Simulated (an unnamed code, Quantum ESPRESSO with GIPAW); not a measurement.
# How far relaxation moves the shieldings of TlF, part 2 of 2

Shieldings are sensitive to bond lengths. How much do they change when the atoms of TlF are relaxed?

DFT, PBEsol, plane-wave PAW (pslibrary 1.0.0 recipes), relaxation.

So far. Step 2 (A first single point): The run ends at a pressure of -0.87 GPa, with forces up to 0.082 eV/Å.

### Step 3. Relaxation

The free atoms are relaxed at fixed cell.

Input file relax.in:

```
&control
  calculation = 'relax'
  prefix = 'x'
  outdir = './tmp/'
  pseudo_dir = './'
  nstep = 50
  forc_conv_thr = 6.0d-04
  etot_conv_thr = 1.0d-05
/
&system
  ibrav = 0
  nat = 8
  ntyp = 2
  ecutwfc = 50
  ecutrho = 330
  nbnd = 40
/
&electrons
  conv_thr = 1.0d-08
  mixing_beta = 0.7
  electron_maxstep = 100
/
&ions
/
ATOMIC_SPECIES
  Tl 204.380 Tl.pbesol-dn-kjpaw_psl.1.0.0-gipaw.UPF
  F 18.998 F.pbesol-n-kjpaw_psl.1.0.0-gipaw.UPF
CELL_PARAMETERS angstrom
  6.09556000 0.00000000 0.00000000
  0.00000000 5.48860000 0.00000000
  0.00000000 0.00000000 5.18300000
ATOMIC_POSITIONS crystal
  Tl 0.74500000 0.50960000 0.25000000
  Tl 0.25500000 0.49040000 0.75000000
  Tl 0.74500000 0.99040000 0.75000000
  Tl 0.25500000 0.00960000 0.25000000
  F 0.14070000 0.56280000 0.25000000
  F 0.85930000 0.43720000 0.75000000
  F 0.14070000 0.93720000 0.75000000
  F 0.85930000 0.06280000 0.25000000
K_POINTS automatic
  4 4 5 1 1 1
```

On the command line:

```
$ mpirun -np 4 pw.x -nk 4 -in relax.in > relax.out
```

Log:

```text
using ibrav=0 with symmetry is DISCOURAGED, use correct ibrav instead

     bravais-lattice index     =            0
     lattice parameter (alat)  =      11.5189  a.u.
     unit-cell volume          =    1170.1809 (a.u.)^3
     number of atoms/cell      =            8
     number of atomic types    =            2
     number of electrons       =        80.00
     number of Kohn-Sham states=           40
     kinetic-energy cutoff     =      50.0000  Ry
     charge density cutoff     =     330.0000  Ry
     scf convergence threshold =      1.0E-08
     mixing beta               =       0.7000
     number of iterations used =            8  plain     mixing
     energy convergence thresh.=      1.0E-05
     force convergence thresh. =      6.0E-04
     Exchange-correlation= SLA-PW-PSX-PSC
                           (   1   4  10   8   0   0   0)
     nstep                     =           50

     celldm(1)=  11.518939  celldm(2)=   0.000000  celldm(3)=   0.000000
     celldm(4)=   0.000000  celldm(5)=   0.000000  celldm(6)=   0.000000

     crystal axes: (cart. coord. in units of alat)
               a(1) = (   1.000000   0.000000   0.000000 )
               a(2) = (   0.000000   0.900426   0.000000 )
               a(3) = (   0.000000   0.000000   0.850291 )

     reciprocal axes: (cart. coord. in units 2 pi/alat)
               b(1) = (  1.000000  0.000000  0.000000 )
               b(2) = (  0.000000  1.110586  0.000000 )
               b(3) = (  0.000000  0.000000  1.176068 )

     PseudoPot. # 1 for Tl read from file:
     ./Tl.pbesol-dn-kjpaw_psl.1.0.0-gipaw.UPF

     PseudoPot. # 2 for F  read from file:
     ./F.pbesol-n-kjpaw_psl.1.0.0-gipaw.UPF

     atomic species   valence    mass     pseudopotential
     Tl               13.00   204.38000     Tl( 1.00)
     F                 7.00    18.99800     F ( 1.00)

      8 Sym. Ops., with inversion, found ( 6 have fractional translation)

   Cartesian axes

     site n.     atom                  positions (alat units)
         1        Tl     tau(   1) = (   0.7450000   0.4588570   0.2125728  )
         2        Tl     tau(   2) = (   0.2550000   0.4415689   0.6377183  )
         3        Tl     tau(   3) = (   0.7450000   0.8917818   0.6377183  )
         4        Tl     tau(   4) = (   0.2550000   0.0086441   0.2125728  )
         5        F      tau(   5) = (   0.1407000   0.5067597   0.2125728  )
         6        F      tau(   6) = (   0.8593000   0.3936662   0.6377183  )
         7        F      tau(   7) = (   0.1407000   0.8438791   0.6377183  )
         8        F      tau(   8) = (   0.8593000   0.0565467   0.2125728  )

     number of k points=    12
                       cart. coord. in units 2pi/alat
        k(    1) = (   0.1250000   0.1388232   0.1176068), wk =   0.2000000
        k(    2) = (   0.1250000   0.1388232   0.3528204), wk =   0.2000000
        k(    3) = (   0.1250000   0.1388232  -0.5880340), wk =   0.1000000
        k(    4) = (   0.1250000   0.4164696   0.1176068), wk =   0.2000000
        k(    5) = (   0.1250000   0.4164696   0.3528204), wk =   0.2000000
        k(    6) = (   0.1250000   0.4164696  -0.5880340), wk =   0.1000000
        k(    7) = (   0.3750000   0.1388232   0.1176068), wk =   0.2000000
        k(    8) = (   0.3750000   0.1388232   0.3528204), wk =   0.2000000
        k(    9) = (   0.3750000   0.1388232  -0.5880340), wk =   0.1000000
        k(   10) = (   0.3750000   0.4164696   0.1176068), wk =   0.2000000
        k(   11) = (   0.3750000   0.4164696   0.3528204), wk =   0.2000000
        k(   12) = (   0.3750000   0.4164696  -0.5880340), wk =   0.1000000

     Dense  grid:   118413 G-vectors     FFT dimensions: (  72,  60,  60)

     Smooth grid:    55821 G-vectors     FFT dimensions: (  54,  48,  48)

     Initial potential from superposition of free atoms

     starting charge      79.9824, renormalised to      80.0000
     Starting wfcs are   52 randomized atomic wfcs

     Self-consistent Calculation

     iteration #  1     ecut=    50.00 Ry     beta= 0.70
     Davidson diagonalization with overlap
     ethr =  1.00E-02,  avg # of iterations =  1.0

     total energy              =   -3538.20762801 Ry
     estimated scf accuracy    <       1.14067399 Ry

     iteration #  2     ecut=    50.00 Ry     beta= 0.70
     Davidson diagonalization with overlap
     ethr =  1.43E-03,  avg # of iterations =  4.4

     total energy              =   -3538.19042295 Ry
     estimated scf accuracy    <       3.45211928 Ry

     iteration #  3     ecut=    50.00 Ry     beta= 0.70
     Davidson diagonalization with overlap
     ethr =  1.43E-03,  avg # of iterations =  3.1

     total energy              =   -3538.82882194 Ry
     estimated scf accuracy    <       0.01391744 Ry

     iteration #  4     ecut=    50.00 Ry     beta= 0.70
     Davidson diagonalization with overlap
     ethr =  1.74E-05,  avg # of iterations =  3.8

     total energy              =   -3538.83283877 Ry
     estimated scf accuracy    <       0.01190179 Ry

     iteration #  5     ecut=    50.00 Ry     beta= 0.70
     Davidson diagonalization with overlap
     ethr =  1.49E-05,  avg # of iterations =  2.0

     total energy              =   -3538.83434813 Ry
     estimated scf accuracy    <       0.00040525 Ry

[...]
Self-consistent Calculation

[...]
Threshold (ethr) on eigenvalues was too large:
     Diagonalizing with lowered threshold

[...]
End of self-consistent calculation
     [one-electron energies left out]

!    total energy              =   -3538.83481094 Ry
     total all-electron energy =   -162721.596711 Ry
[...]
The total energy is the sum of the following terms:
     one-electron contribution =    -205.33331895 Ry
     hartree contribution      =     170.81291184 Ry
     xc contribution           =    -166.31276660 Ry
     ewald contribution        =    -439.90986757 Ry
     one-center paw contrib.   =   -2898.09176964 Ry

     convergence has been achieved in   8 iterations

     Forces acting on atoms (cartesian axes, Ry/au):

[...]
Total force =     0.002289     Total SCF correction =     0.000056
     Energy error            =      7.4E-05 Ry
     Gradient error          =      1.1E-03 Ry/Bohr

     number of scf cycles    =   6
     number of bfgs steps    =   5

     energy             old  =   -3538.8347370370 Ry
     energy             new  =   -3538.8348109381 Ry

     CASE: energy            _new < energy            _old

     new trust radius        =       0.0108927111 bohr
     new conv_thr            =       0.0000000002 Ry

ATOMIC_POSITIONS (crystal)
[...]
XML data file
     NEW-OLD atomic charge density approx. for the potential

     Self-consistent Calculation

[...]
Threshold (ethr) on eigenvalues was too large:
     Diagonalizing with lowered threshold

[...]
total energy              =   -3538.83483930 Ry
[...]
End of self-consistent calculation
     [one-electron energies left out]

!    total energy              =   -3538.83483930 Ry
     total all-electron energy =   -162721.596740 Ry
[...]
The total energy is the sum of the following terms:
     one-electron contribution =    -205.56236864 Ry
     hartree contribution      =     170.92935588 Ry
     xc contribution           =    -166.31624482 Ry
     ewald contribution        =    -439.79336186 Ry
     one-center paw contrib.   =   -2898.09221985 Ry

     convergence has been achieved in   8 iterations

     Forces acting on atoms (cartesian axes, Ry/au):

[...]
Total force =     0.001722     Total SCF correction =     0.000069
     Energy error            =      2.8E-05 Ry
     Gradient error          =      5.9E-04 Ry/Bohr

     number of scf cycles    =   7
     number of bfgs steps    =   6

     energy             old  =   -3538.8348109381 Ry
     energy             new  =   -3538.8348392983 Ry

     CASE: energy            _new < energy            _old

     new trust radius        =       0.0012451043 bohr
     new conv_thr            =            1.0E-10 Ry

ATOMIC_POSITIONS (crystal)
[...]
XML data file
     NEW-OLD atomic charge density approx. for the potential

     Self-consistent Calculation

     iteration #  1     ecut=    50.00 Ry     beta= 0.70
[...]
Threshold (ethr) on eigenvalues was too large:
     Diagonalizing with lowered threshold

     Davidson diagonalization with overlap
     ethr =  4.05E-10,  avg # of iterations =  5.0

     total energy              =   -3538.83484217 Ry
     estimated scf accuracy    <       0.00000020 Ry

     iteration #  2     ecut=    50.00 Ry     beta= 0.70
     Davidson diagonalization with overlap
     ethr =  2.55E-10,  avg # of iterations =  2.0

     total energy              =   -3538.83484220 Ry
     estimated scf accuracy    <       0.00000001 Ry

     iteration #  3     ecut=    50.00 Ry     beta= 0.70
     Davidson diagonalization with overlap
     ethr =  1.58E-11,  avg # of iterations =  3.1

     total energy              =   -3538.83484220 Ry
     estimated scf accuracy    <          2.4E-09 Ry

     iteration #  4     ecut=    50.00 Ry     beta= 0.70
     Davidson diagonalization with overlap
     ethr =  2.98E-12,  avg # of iterations =  3.2

     total energy              =   -3538.83484220 Ry
     estimated scf accuracy    <          1.2E-10 Ry

     iteration #  5     ecut=    50.00 Ry     beta= 0.70
     Davidson diagonalization with overlap
     ethr =  1.54E-13,  avg # of iterations =  3.6

     End of self-consistent calculation
     [one-electron energies left out]

!    total energy              =   -3538.83484220 Ry
     total all-electron energy =   -162721.596743 Ry
     estimated scf accuracy    <          1.5E-11 Ry

     The total energy is the sum of the following terms:
     one-electron contribution =    -205.50360952 Ry
     hartree contribution      =     170.90015105 Ry
     xc contribution           =    -166.31601307 Ry
     ewald contribution        =    -439.82318364 Ry
     one-center paw contrib.   =   -2898.09218702 Ry

     convergence has been achieved in   5 iterations

     Forces acting on atoms (cartesian axes, Ry/au):

[...]
atom    4 type  1   force =     0.00053812    0.00035135    0.00000000
     atom    5 type  2   force =     0.00044885    0.00005867    0.00000000
     atom    6 type  2   force =    -0.00044885   -0.00005867    0.00000000
     atom    7 type  2   force =     0.00044885   -0.00005867    0.00000000
     atom    8 type  2   force =    -0.00044885    0.00005867    0.00000000

     Total force =     0.001572     Total SCF correction =     0.000010
     Energy error            =      2.9E-06 Ry
     Gradient error          =      5.4E-04 Ry/Bohr

     bfgs converged in   8 scf cycles and   7 bfgs steps
     (criteria: energy <  1.0E-05 Ry, force <  6.0E-04 Ry/Bohr)

     End of BFGS Geometry Optimization

     Final energy             =   -3538.8348421994 Ry

     File ./tmp/x.bfgs deleted, as requested
Begin final coordinates

ATOMIC_POSITIONS (crystal)
[...]
Tl               0.2531832474        0.0073501301        0.2500000000
F                0.1438054264        0.5641465964        0.2500000000
F                0.8561945736        0.4358534036        0.7500000000
F                0.1438054264        0.9358534036        0.7500000000
F                0.8561945736        0.0641465964        0.2500000000
End final coordinates

     XML data file, charge density, pseudopotentials, collected wavefunctions

   JOB DONE.
```

Step by step:

| step | energy less that of the first step (eV) | largest force (eV/Å) |
| --- | --- | --- |
| 1 | 0.0000 | 0.0684 |
| 2 | -0.0007 | 0.0615 |
| 3 | -0.0014 | 0.0573 |
| 4 | -0.0023 | 0.0513 |
| 5 | -0.0034 | 0.0423 |
| 6 | -0.0044 | 0.0286 |
| 7 | -0.0048 | 0.0175 |
| 8 | -0.0048 | 0.0165 |

The atoms that moved most (Å):

| atom | dx | dy | dz | length |
| --- | --- | --- | --- | --- |
| F7 | 0.019 | -0.007 | 0.000 | 0.020 |
| F5 | 0.019 | 0.007 | 0.000 | 0.020 |
| F8 | -0.019 | 0.007 | 0.000 | 0.020 |
| F6 | -0.019 | -0.007 | 0.000 | 0.020 |
| Tl1 | 0.011 | -0.012 | 0.000 | 0.017 |
| Tl3 | 0.011 | 0.012 | 0.000 | 0.017 |
| Tl4 | -0.011 | -0.012 | 0.000 | 0.017 |
| Tl2 | -0.011 | 0.012 | 0.000 | 0.017 |

Final coordinates:

```xyz
8
Lattice="6.0956 0.0000 0.0000 0.0000 5.4886 0.0000 0.0000 0.0000 5.1830" Properties=species:S:1:pos:R:3 pbc="T T T"
Tl    4.5523    2.7846    1.2957
Tl    1.5433    2.7040    3.8872
Tl    4.5523    5.4483    3.8872
Tl    1.5433    0.0403    1.2957
F     0.8766    3.0964    1.2957
F     5.2190    2.3922    3.8872
F     0.8766    5.1365    3.8872
F     5.2190    0.3521    1.2957
```

The relaxation ends 0.6 meV an atom lower, with a largest force of 0.017 eV/Å.

### Step 4. Shieldings on the relaxed structure

The current that a uniform magnetic field induces gives the shielding at each nucleus.

pw.x and gipaw.x (a patched development version of Quantum ESPRESSO), PBEsol, 55 Ry, mesh 5×5×6.

Input file nmr.in:

```
&inputgipaw
  job = 'nmr'
  prefix = 'x'
  tmp_dir = './tmp/'
  restart_mode = 'from_scratch'
  verbosity = 'low'
  q_gipaw = 0.01
  spline_ps = .true.
  conv_threshold = 1.0d-14
  use_nmr_macroscopic_shape = .false.
  pawproj(1) = .true.
  pawproj(2) = .true.
/
```

On the command line:

```
$ mpirun -np 4 gipaw.x -in nmr.in > nmr.out
```

Log:

```text
[banner, memory and clock lines left out]
[a note of our patched build left out]

     Parallelizing q-star over 1 images

     IMPORTANT: XC functional enforced from input :
     Exchange-correlation= PBESOL
                           (   1   4  10   8   0   0   0)
     Any further DFT definition will be discarded
     Please, verify this is what you really want

[...]
alpha_pv=     41.4831 eV

     spline_ps is .false., expect some extrapolation errors

     q-space interpolation up to    66.00 Rydberg

     GIPAW job: nmr
     NMR macroscopic correction: no
[...]
Computing the magnetic susceptibility     isolve=0    ethr=  0.1000E-13
     Starting from scratch
     k-point #    1 of    27      pool #  1
[...]
End of magnetic susceptibility calculation

     f-sum rule (1st term):
           -73.5835          0.0000          0.0000
             0.0000        -73.5742          0.0000
             0.0000          0.0000        -73.5711

     f-sum rule (2nd term):
[...]
Atom  8  F   pos: (  0.856195  0.057759  0.212573)  para_lq sigma:        -347.20
[...]
Total NMR chemical shifts in ppm: ---------------------------------------
     (adopting the Simpson convention for anisotropy and asymmetry)-----------

     Atom  1  Tl  pos: (  0.746817  0.456831  0.212573)  Total sigma:        9146.84
[...]
Tl      1    anisotropy:    472.38    eta:    0.1304
[...]
Atom  2  Tl  pos: (  0.253183  0.443595  0.637718)  Total sigma:        9146.84
[...]
Atom  3  Tl  pos: (  0.746817  0.893808  0.637718)  Total sigma:        9146.84
[...]
Atom  4  Tl  pos: (  0.253183  0.006618  0.212573)  Total sigma:        9146.84
[...]
Atom  5  F   pos: (  0.143805  0.507972  0.212573)  Total sigma:         127.39
[...]
F       5    anisotropy:     43.93    eta:    0.1313
[...]
Atom  6  F   pos: (  0.856195  0.392454  0.637718)  Total sigma:         127.39
[...]
Atom  7  F   pos: (  0.143805  0.842667  0.637718)  Total sigma:         127.39
[...]
Atom  8  F   pos: (  0.856195  0.057759  0.212573)  Total sigma:         127.39
[...]
```

Before and after:

| site | atom no. | mean bond before (Å) | after (Å) | σ_iso before (ppm) | after (ppm) |
| --- | --- | --- | --- | --- | --- |
| Tl | 1 | 2.704 | 2.700 | 9151.1 | 9146.8 |
| F | 5 | 2.704 | 2.700 | 126.5 | 127.4 |

### Step 5. What came out

| Quantity | Value |
| --- | --- |
| σ_iso of Tl | 9147 ppm |
| σ_iso of F | 127.4 ppm |

The largest change of shielding is -4.3 ppm, on Tl. The largest move of an atom is 0.020 Å in the cell's frame. Spin-orbit coupling is missing, which matters for Tl and for the light atoms bound to such centres. The scalar-relativistic files are used with non-relativistic response operators, which weighs most on the heavy atoms' own shieldings. This build of gipaw.x prints that it is not audited and that its numbers are no references by themselves. The session's other runs are not shown; 0 of its 12 runs failed.

[Banner, clock, file and message-heading lines were taken out of the pw.x and gipaw.x logs.]

[Logs are printed without paths, hosts, clocks, repeated set-up lines and the standing remarks that a program may print on its own settings, such as how far it seeks lower states.]

[Hosts, paths, dates, database ids (printed as entryN), source tags and the programs' standing remarks are cut or masked in the printed files.]

[This study's Quantum ESPRESSO runs used a patched development version (8.0dev).]
